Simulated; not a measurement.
# SrAl2S4 (Cccm):Al_i (6-fold void), thermodynamic levels from a 56-atom cell, part 2 of 2

Charge states of Al_i (6-fold void) in SrAl2S4 (Cccm), set against the band edges. Model: a cell of 56 host atoms with 1 Al put in.

Place-levels on PBEsol runs: charge-transition levels and formation energies with image-charge correction and potential alignment at the atomic sites.

So far. Step 3 (place-levels, PBEsol): Under PBEsol the gap is 3.80 eV, (+3/+2) 0.49, (+2/+1) 0.76, (+1/0) 3.00 eV.

## (4) The same at the relaxations' own k-points

The relaxations' own energies give the levels at their sampling, for comparison.

Input file levels.relax_mesh.yaml:

```yaml
host:
  run: host.relax.run
  levels_from: { run: edges.relax.run }
states: [q0_M1.relax.run, qp1.relax.run, qp2_M1.relax.run, qp3.relax.run]
chemical_potentials:
  Al:
    energy: -524.553864
    dataset: <sha256 of the dataset>
```

Launch:

```console
$ dft place-levels levels.relax_mesh.yaml -- --threads 4 --pin off --max-ram 7536MiB
```

Numbers of over 12 decimals in the logs are rounded to 6 here.

Log:

```text
(+3/+2) 0.487 eV above the valence edge, 3.313 eV under the conduction edge
(+2/+1) 0.729 eV above the valence edge, 3.071 eV under the conduction edge
(+1/0) 2.977 eV above the valence edge, 0.823 eV under the conduction edge
formation energy of charge +3: -1.423 eV with the Fermi level at the valence edge
formation energy of charge +2: -0.936 eV with the Fermi level at the valence edge
formation energy of charge +1: -0.207 eV with the Fermi level at the valence edge
formation energy of charge 0: +2.770 eV with the Fermi level at the valence edge
  edges by pbesol of host.levels_from (edges.relax.run), its mesh sampled to repeats of 31.24 Å (the valence edge +0.116 eV and the conduction edge -0.173 eV from those of the host's own run), gap 3.800 eV; the host is sampled to repeats of 11.94 Å
[... the lines on each state left out ...]
```

The job ended after 0.16 s (4 threads of Arm Neoverse V1, shared host).

Levels between neighbouring charges, in eV above the valence top:

```
                        gap (eV)  (+3/+2)  (+2/+1)  (+1/0)
one point at (¼, ¼, ¼)      3.80     0.49     0.73    2.98
  a 2×2×2 shifted mesh      3.80     0.49     0.76    3.00
```

Going from one point at (¼, ¼, ¼) to a 2×2×2 shifted mesh moves the levels that carry no band-filling term by up to 0.03 eV and formation energies against the elements by up to 0.06 eV.

## (5) Levels against the band edges, LDA

LDA on the same structure is run to see how far the result rests on the functional, though not on the errors that semilocal functionals share; the sampling changes too, to one point at (¼, ¼, ¼), so differences hold both changes.

Input file qp1.lda/input.yaml:

```yaml
crystal:
  checkpoint: "../qp1.relax.run"
  host: checkpoint
total_charge: 1
basis:
  ecutwfc: 420
  xc_grid: 2
hamiltonian:
  xc: lda
kpoints:
  mp_grid: { grid: [1, 1, 1], shift: [0.25, 0.25, 0.25] }
scf:
  occupations: { method: fermi_dirac, width: 0.01 }
  max_iter: 60
output:
  forces: true
  eigenvalues: true
  charged_corrections:
    epsilon: [5.15, 4.65, 4.64]
    static_epsilon: [9.32, 8.46, 7.92]
    defect_position: [0.356364, 0.370336, 0.129664]
  eigenstates: { localisation: true }
  populations: true
  band_densities: [{ bands: [v1, v1] }, { bands: [c1, c1] }]
  write_density: true
  write_potential: true
  volumetric_format: npy
checkpoint:
  write: "../qp1.lda.run"
  compress: false
  write_wavefunctions: false
  write_every: 100000
```

Elapsed: 23 s, on 4 threads; peak memory 1.7 GiB; 88 s of CPU time.

Input file levels.lda.yaml:

```yaml
host:
  run: host.lda.run
  levels_from: { run: edges.lda.run }
states: [q0_M1.lda.run, qp1.lda.run, qp2_M1.lda.run, qp3.lda.run]
geometry_from:
  q0_M1.lda.run: q0_M1.relax.run
  qp1.lda.run: qp1.relax.run
  qp2_M1.lda.run: qp2_M1.relax.run
  qp3.lda.run: qp3.relax.run
  host.lda.run: host.relax.run
chemical_potentials:
  Al:
    energy: -512.883432
    dataset: <sha256 of the dataset>
```

Launch:

```console
$ dft place-levels levels.lda.yaml -- --threads 4 --pin off --max-ram 7536MiB
```

Log:

```text
(+3/+2) 0.542 eV above the valence edge, 3.130 eV under the conduction edge
(+2/+1) 0.636 eV above the valence edge, 3.035 eV under the conduction edge
(+1/0) 2.960 eV above the valence edge, 0.712 eV under the conduction edge
formation energy of charge +3: -1.563 eV with the Fermi level at the valence edge
formation energy of charge +2: -1.021 eV with the Fermi level at the valence edge
formation energy of charge +1: -0.384 eV with the Fermi level at the valence edge
formation energy of charge 0: +2.575 eV with the Fermi level at the valence edge
  edges by lda of host.levels_from (edges.lda.run), its mesh sampled to repeats of 31.24 Å (the valence edge +0.118 eV and the conduction edge -0.170 eV from those of the host's own run), gap 3.672 eV; the host is sampled to repeats of 11.94 Å
[... the lines on each state left out ...]
```

Elapsed: 0.26 s, on 4 threads.

Under LDA the gap is 3.67 eV, (+3/+2) 0.54, (+2/+1) 0.64, (+1/0) 2.96 eV.

## (6) Another choice

The levels are placed again with one choice changed, to see how much they rest on it.

levels.try0.yaml is levels.point.yaml with these lines changed:

```diff
-epsilon: [5.15, 4.65, 4.64]
-static_epsilon: [9.32, 8.46, 7.92]
+epsilon: 1.0001
+static_epsilon: 1.0001
```

Launch:

```console
$ dft place-levels levels.try0.yaml -- --threads 4 --pin off --max-ram 7536MiB
```

Log:

```text
(+3/+2) 0.881 eV beneath the valence edge (-4.870 eV without the band-filling correction), in the valence band
[...]
(+1/0) 1.933 eV above the valence edge, 1.868 eV under the conduction edge
formation energy of charge +3: +2.280 eV with the Fermi level at the valence edge
formation energy of charge +2: +1.398 eV with the Fermi level at the valence edge
formation energy of charge +1: +0.893 eV with the Fermi level at the valence edge
formation energy of charge 0: +2.826 eV with the Fermi level at the valence edge
vertical +1 to 0: no energy, since no alignment is typed
vertical +2 to 0: no energy, since no alignment is typed
vertical +3 to 0: no energy, since no alignment is typed
[...]
[... the lines on each state left out ...]
```

Wall time 0.46 s (4 threads of Arm Neoverse V1, shared host).

The change: no screening of the image charge.

Levels in eV above the valence top; the changed ones are not the defect's:

```
           gap (eV)  (+3/+2)  (+2/+1)  (+1/0)
  changed      3.80    -0.88    -0.51    1.93
as set up      3.80     0.49     0.76    3.00
```

The largest shift is 1.37 eV, band-filling terms included.

## (7) Cost and result

Levels between neighbouring charges, in eV above each run's own valence top:

```
                                     gap (eV)  (+3/+2)  (+2/+1)  (+1/0)  CPU time a state at this stage (restarts are quicker than cold starts)
         PBEsol, 2×2×2 shifted mesh      3.80     0.49     0.76    3.00                                                                 8.3 min
LDA on PBEsol structures, (¼, ¼, ¼)      3.67     0.54     0.64    2.96                                                                 2.5 min
```

## (8) What came out

```json
{
  "gap of the host": "3.80 eV (PBEsol)",
  "level (plus 3/plus 2)": "0.49 eV above the valence top",
  "level (plus 2/plus 1)": "0.76 eV above the valence top",
  "level (plus 1/0)": "3.00 eV above the valence top",
  "lowest of the charges placed, just above the valence top (0.02 eV)": "+3",
  "lowest of the charges placed, just below the conduction bottom (0.02 eV)": "0",
  "lowest formation energy at mid-gap of the charges run, elemental references": "1.72 eV"
}
```

What this shows: Of the charges placed (0, +1, +2 and +3), the lowest changes at 0.49 eV (+3/+2), 0.76 eV (+2/+1) and 3.00 eV (+1/0) above the valence top, in a gap of 3.80 eV. (+3/+2) lies nearer to a band edge than the share of the finite-size correction in it (1.11 eV), and that correction holds for a localised charge alone. Charges above +3 and below 0 were not placed, so these runs say nothing of levels that involve them. States placed: +3 at 0 μB; +2 at 1 μB; +1 at 0 μB; 0 at 1 μB. Other spin states or structures, where not listed, weren't placed. Corrections reach 2.2 eV, so the cell is small for these charges and their levels are rough. At charge +3 the atom put in ends up to 1.3 Å from its starting place, so the name tells the start alone and the levels can join different sites. Going from one point at (¼, ¼, ¼) to a 2×2×2 shifted mesh moves the levels that carry no band-filling term by up to 0.03 eV and formation energies against the elements by up to 0.06 eV. The program doubts the alignment of potentials for at least one state, a sign that the cell is small. Keep in mind: PBEsol makes the gap too small and tends to spread out bound carriers.

[Logs are printed without paths, hosts, clocks, repeated set-up lines and the standing remarks that a program may print on its own settings, such as how far it seeks lower states.]

[Hosts, paths, dates, database ids (printed as entryN), source tags and the programs' standing remarks are cut or masked in the printed files.]

[Where a table of states has a column of steps, it counts the stored structures, which are thinned; the runs took as many ionic steps or more.]

[A defect's name tells the site on which it was built; relaxed atoms can leave that site.]

[For some hosts the program warned that the k-mesh of the response run may be too coarse for force constants and the static dielectric constant; such warnings are not shown here.]
